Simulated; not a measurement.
# The complex V_F-H in LiF (Fm-3m) at charge +1, part 2 of 2

Wanted: the geometry of V_F-H at charge +1 in LiF (Fm-3m), and the states that it brings. We take a cell of 54 host atoms with 1 F taken out and 1 H put in.

Plane-wave PAW DFT, PBEsol; relaxation and single points of a defect supercell at fixed charge in a uniform background.

So far. Step 2 (Relaxation, PBEsol): Neighbours of the added atoms: H54: Li46 2.20, Li34 2.20, Li50 2.20 Å.

## (3) Levels and charges at this geometry

Level of this step: plane-wave PAW DFT, PBEsol; single point of a charged defect supercell on the structure relaxed with PBEsol; PAW set soft_1.

Defect states can disperse in a cell of this size, so the energy is taken again at a 2×2×2 shifted mesh, on the relaxed structure. This run also reports how far each state near the gap is spread, and the spin density at the nuclei.

The sampling is now a 2×2×2 shifted mesh.

The input, qp1_M1.point/input.yaml:

```yaml
crystal:
  checkpoint: "../qp1_M1.relax.run"
  host: checkpoint
total_charge: 1
basis:
  ecutwfc: 420
  xc_grid: 2
hamiltonian:
  xc: pbesol
  pseudopotentials: { kind: paw, paw: { folder: soft_1 }, xc_functional: pbe }
kpoints:
  mp_grid: { grid: [2, 2, 2], shift: [0.5, 0.5, 0.5] }
magnetization:
  spin_polarized: true
  initial_magnetization: 1
  spin_locking: { lock_magnetization: hard }
scf:
  occupations: { method: fermi_dirac, width: 0.01 }
  max_iter: 60
output:
  forces: true
  eigenvalues: true
  charged_corrections:
    epsilon: 2.09
    static_epsilon: 9.46
    defect_position: [0.5, 0.5, 0.5]
  eigenstates: { localisation: true }
  populations: true
  efg: {}
checkpoint:
  read: "../qp1_M1.relax.run"
  write: "../qp1_M1.point.run"
  compress: false
  write_wavefunctions: false
  write_every: 100000
```

Run with:

```bash
$ dft run input.yaml --threads 4 --pin off --max-ram 7536MiB --backend cpu --events-out ev --progress --plain --runs-dir out
```

Numbers of over 12 decimals in the logs are rounded to 6 here.

The log of the run:

```text
[...]
crystal.checkpoint: the structure is that of <dir>, a `relax` run, at its step 5: its result, under pbesol at a charge of 1 e; 54 atoms read, 0 with a starting moment; crystal.structure_sha256 for this input is
[...]
Crystal: 54 atoms, lattice volume = 434.138 Å³
Basis set: ecut = 420 eV, 8441 PW (Γ), exchange–correlation on 120×120×120 points (8 copies of the dense FFT grid, shifted against one another)
Bands: 186, of which v1, the nominal top of the filled ones, is band 132 counted from 1 (131 counted from 0)
Symmetry: 1 space group operations
[...]
k-points: 4 of 8 (time reversal used)
[...]
Starting moments: Σ|m| = 1 μB on 54 of 54 sites; this step starts from the density that it was given
[...]
SCF iter   7: F=-26393.013448 eV  HF=-26393.013448 eV  |F-HF|=8.55e-9  |Δ(HF+E_count)|=   4.09e-8  Δρ=7.74e-7 (↑7.74e-7 ↓7.63e-7)  dr2=8.47e-9  dr2_m=6.02e-10  M=1.000 μB ∫|m|=1.032 μB  ethr=3.80e-11  ⟨swp⟩=16.4  Hψ=7530  notcnv=0
SCF 1 converged in 7 iterations: F = -26393.013448 eV  dr2 = 8.47e-9
[...]
SCF converged after 7 iterations
Stability checked in part: among states of this total moment the steps that led to this state did not find it unstable. No probe was made; neither looks for a lower state of another moment (fixed_total_moment; see scf.lower_state_search)
Magnetization: 1.0000 μB (132.0000 up, 131.0000 down)
Absolute magnetization: 1.0309 μB (∫|ρ↑−ρ↓|, with the PAW one-centre terms)
[...]
Per-site moments (μB) at R_I (Å): [(1.270908380737087e-5, 0.814399), (0.000381702, 0.824560), (0.000121914, 0.824560), [... 51 left out ...]
Free energy (F): -26393.013448 eV
[...]
Internal energy: -26393.013448 eV  (E = F + TS)
E sigma→0 (E₀):  -26393.013448 eV
Fermi energy:    2.255134 (↑ 5.588500, ↓ 2.236118) eV
[...]
--- Forces (eV/Å), atoms counted from 1 ---
  atom   1  Li    -0.00117173    -0.00090942     0.00082877
  atom   2  F      0.00024940    -0.00110528    -0.00094126
  [... 23 atoms left out ...]
  atom  26  F      0.00129523     0.00139531     0.00238560
  [... 1 atom left out ...]
  atom  28  Li    -0.00062153     0.00252152     0.01664312
  [... 2 atoms left out ...]
  atom  31  F     -0.00006156     0.00007666    -0.00031756
  atom  32  Li     0.00050187     0.01768459    -0.00036430
  [... 1 atom left out ...]
  atom  34  Li    -0.01818779    -0.00029830     0.00279776
  [... 8 atoms left out ...]
  atom  43  F      0.00199436     0.00007240    -0.00119050
  atom  44  Li     0.01728272     0.00073526     0.00165093
  [... 1 atom left out ...]
  atom  46  Li     0.00005179    -0.01684891    -0.00195855
  [... 3 atoms left out ...]
  atom  50  Li    -0.00025120    -0.00234506    -0.01876958
  [... 3 atoms left out ...]
  atom  54  H     -0.00109289    -0.00601630    -0.00085520
  max |Σ_I F_I| component: 6.99e-7 eV/Å
--- PAW observables at the nuclei: V_zz in 10²¹ V/m², potentials from the cell's mean, atoms counted from 1 ---
  [... 50 lines on atoms farther from the defect left out ...]
  atom  26  F  V_zz =    -1.001827   η = 0.9082   by run symmetry: allowed
            electrostatic potential = -734.536758 V   contact ρ = 3115.071303 e/Å³   contact ρ_s (e/Å³): all electrons +0.030064, valence +0.054549
  [... 2 lines on atoms farther from the defect left out ...]
  atom  28  Li V_zz =    +0.111884   η = 0.0034   by run symmetry: allowed
[...]
atom  31  F  V_zz =    -1.002028   η = 0.9115   by run symmetry: allowed
[...]
atom  32  Li V_zz =    +0.112286   η = 0.0057   by run symmetry: allowed
[...]
atom  34  Li V_zz =    +0.111539   η = 0.0046   by run symmetry: allowed
[...]
atom  43  F  V_zz =    -1.001554   η = 0.9150   by run symmetry: allowed
[...]
atom  44  Li V_zz =    +0.111938   η = 0.0045   by run symmetry: allowed
[...]
atom  46  Li V_zz =    +0.111200   η = 0.0040   by run symmetry: allowed
[...]
atom  50  Li V_zz =    +0.111629   η = 0.0088   by run symmetry: allowed
[...]
atom  54  H  V_zz =    -0.000382   η = 0.4797   by run symmetry: allowed
[...]
--- Charged-cell corrections in eV (Makov–Payne, q = +1.000 e, ε = 2.090 of the electrons, 9.460 with the ions) ---
[...]
E_corr1          = +1.314032  (monopole, q²α_M/2εL)
  F Makov-Payne    = n/a  (the rows are of the electrons' constant alone; dft place-levels tells what screens the charge)
[...]
--- Band table (eV; the first three rows and the last of 8) ---
[...]
[... further k-points left out ...]
--- Löwdin populations: 54 sites ---
  site symbol       q [e]    m [muB]
     0     Li      2.2163     0.0003
     1      F      7.7153     0.0005
  [... 23 atoms left out ...]
    25      F      7.7094     0.0122
  [... 1 atom left out ...]
    27     Li      2.2223     0.0070
  [... 2 atoms left out ...]
    30      F      7.7093     0.0123
    31     Li      2.2222     0.0069
  [... 1 atom left out ...]
    33     Li      2.2223     0.0070
  [... 8 atoms left out ...]
    42      F      7.7093     0.0124
    43     Li      2.2223     0.0070
  [... 1 atom left out ...]
    45     Li      2.2225     0.0070
  [... 3 atoms left out ...]
    49     Li      2.2223     0.0070
  [... 3 atoms left out ...]
    53      H      0.9843     0.8032
  spilling = 0.005897 (of n_electrons = 263.000000)
```

Elapsed: 51 s, on 4 threads of Arm Neoverse V2, shared host; peak memory 1.9 GiB.

Under PBEsol at a 2×2×2 shifted mesh the largest force component on this structure is 0.02 eV/Å.

From eigenstates.tsv, first k-point; energies on the run's zero. The participation number counts the atoms that a state is spread over, of 54; bands count from 0.

```tsv
spin	band	energy (eV)	occupation	participation	largest share on	share
down	125	0.755	1.00	20.4	F53	0.07
down	126	0.755	1.00	20.5	F47	0.08
down	127	0.766	1.00	25.0	F8	0.05
down	128	0.766	1.00	25.0	F10	0.06
down	129	0.854	1.00	25.1	F47	0.06
down	130	0.854	1.00	25.2	F20	0.07
down	131	3.605	0.00	2.1	H54	0.68
down	132	10.361	0.00	52.1	Li11	0.02
down	133	11.083	0.00	46.8	H54	0.06
down	134	11.420	0.00	31.7	H54	0.10
down	135	11.421	0.00	31.8	H54	0.10
up	126	0.747	1.00	20.8	F53	0.09
up	127	0.758	1.00	21.6	F8	0.08
up	128	0.758	1.00	21.8	F20	0.08
up	129	0.785	1.00	12.0	H54	0.24
up	130	0.848	1.00	24.5	F47	0.07
up	131	0.848	1.00	24.6	F35	0.07
up	132	10.271	0.00	49.6	H54	0.04
up	133	10.875	0.00	29.6	H54	0.13
up	134	11.064	0.00	13.8	H54	0.21
up	135	11.066	0.00	13.8	H54	0.21
up	136	11.540	0.00	48.0	H54	0.04
```

Under PBEsol at the first k-point of a 2×2×2 shifted mesh, the highest filled state is spin down, spread over 25 of 54 atoms, and the lowest empty one, 2.75 eV above it, is spin down, spread over 2 of 54 atoms.

Löwdin populations of the atoms near the centre, and their excess over far atoms of the same element, which can also hold differences between inequivalent host sites (the log counts sites from 0):

```tsv
atom	distance from the centre (Å)	electrons	excess
H54	0.02	0.984	-
Li32	2.20	2.222	0.005
Li44	2.20	2.222	0.005
Li50	2.20	2.222	0.005
Li28	2.21	2.222	0.005
Li34	2.21	2.222	0.005
Li46	2.22	2.222	0.005
F31	2.77	7.709	-0.008
```

The largest moments in the atoms' spheres: H54 0.66, F45 0.01, F29 0.01, F24 0.01, F39 0.01, F33 0.01 μB.

Isotropic hyperfine couplings from the contact spin densities (Fermi contact term with core polarisation, no dipolar part), the largest:

```tsv
atom	isotope	distance from the centre (Å)	contact spin density (e/Å³)	A (MHz)
H54	1H	0.02	1.98	1313.0
F45	19F	2.78	0.0321	20.0
F29	19F	2.79	0.0319	19.9
F24	19F	2.79	0.0317	19.8
F39	19F	2.79	0.0317	19.8
F33	19F	2.78	0.0313	19.5
F43	19F	2.78	0.0311	19.4
F12	19F	2.79	0.0310	19.3
F22	19F	2.78	0.0309	19.3
F16	19F	2.78	0.0306	19.1
```

From the caveats of place-levels on the PBEsol run of this state at a 2×2×2 shifted mesh, each cut to its opening words:

- charge +1 (1 μB): its alignment with the host at atomic sites is doubtful: the cell is too small to show whether the defect's potential has decayed: take a larger one

## (4) Results

```yaml
charge: +1
total_moment: 1.00 μB, locked in the input
energy_gained_in_the_first_finished_relaxation_of_this_state_as_set_up: 1.39 eV, from the start as set up
largest_displacement_from_the_places_given_at_the_start: 0.32 Å
atoms_nearest_to_the_centre: H 0.02, Li 2.20, Li 2.20, Li 2.20, Li 2.21, Li 2.21, Li 2.22 Å
correction_by_place_levels_image_charge_and_alignment_pbesol: 0.16 eV
highest_filled_state_at_the_first_k_point: spin down, spread over 25 of 54 atoms
lowest_empty_state_at_the_first_k_point: 2.75 eV above it, spin down, spread over 2 of 54 atoms
largest_moment_in_an_atom_s_sphere: 0.66 μB on H54
largest_contact_hyperfine_coupling: 1313 MHz (1H, H54)
```

In words: At charge +1 the cell relaxes by 1.39 eV from its start (a figure that depends in part on that start) in its first finished relaxation; after the last one (PBEsol) atoms stand up to 0.32 Å from the places given at the start; at the first k-point the highest filled state is spread over 25 of 54 atoms and the lowest empty one lies 2.75 eV above it. place-levels (PBEsol) holds charge +1 at 1 μB, and puts (+1/0) at 1.90 eV above the valence top, with a gap of 9.06 eV. The energy fell by 1.393 eV from the randomly displaced start; against the sites as typed, H54 ends farthest off, by 0.32 Å, once the mean shift is taken out. Against a neutral run at the same places, place-levels reads the difference in charge as narrow (0.53 Å where it is widest against the cell, wide from 1.20 Å); the carrier so read can be that of either run. What this leaves open: the images are only 8.5 Å apart; PBEsol makes the gap too small and tends to spread out bound carriers.

[Logs are printed without paths, hosts, clocks, repeated set-up lines and the standing remarks that a program may print on its own settings, such as how far it seeks lower states.]

[Hosts, paths, dates, database ids (printed as entryN), source tags and the programs' standing remarks are cut or masked in the printed files.]

[A defect's name tells the site on which it was built; relaxed atoms can leave that site.]

[For some hosts the program warned that the k-mesh of the response run may be too coarse for force constants and the static dielectric constant; such warnings are not shown here.]
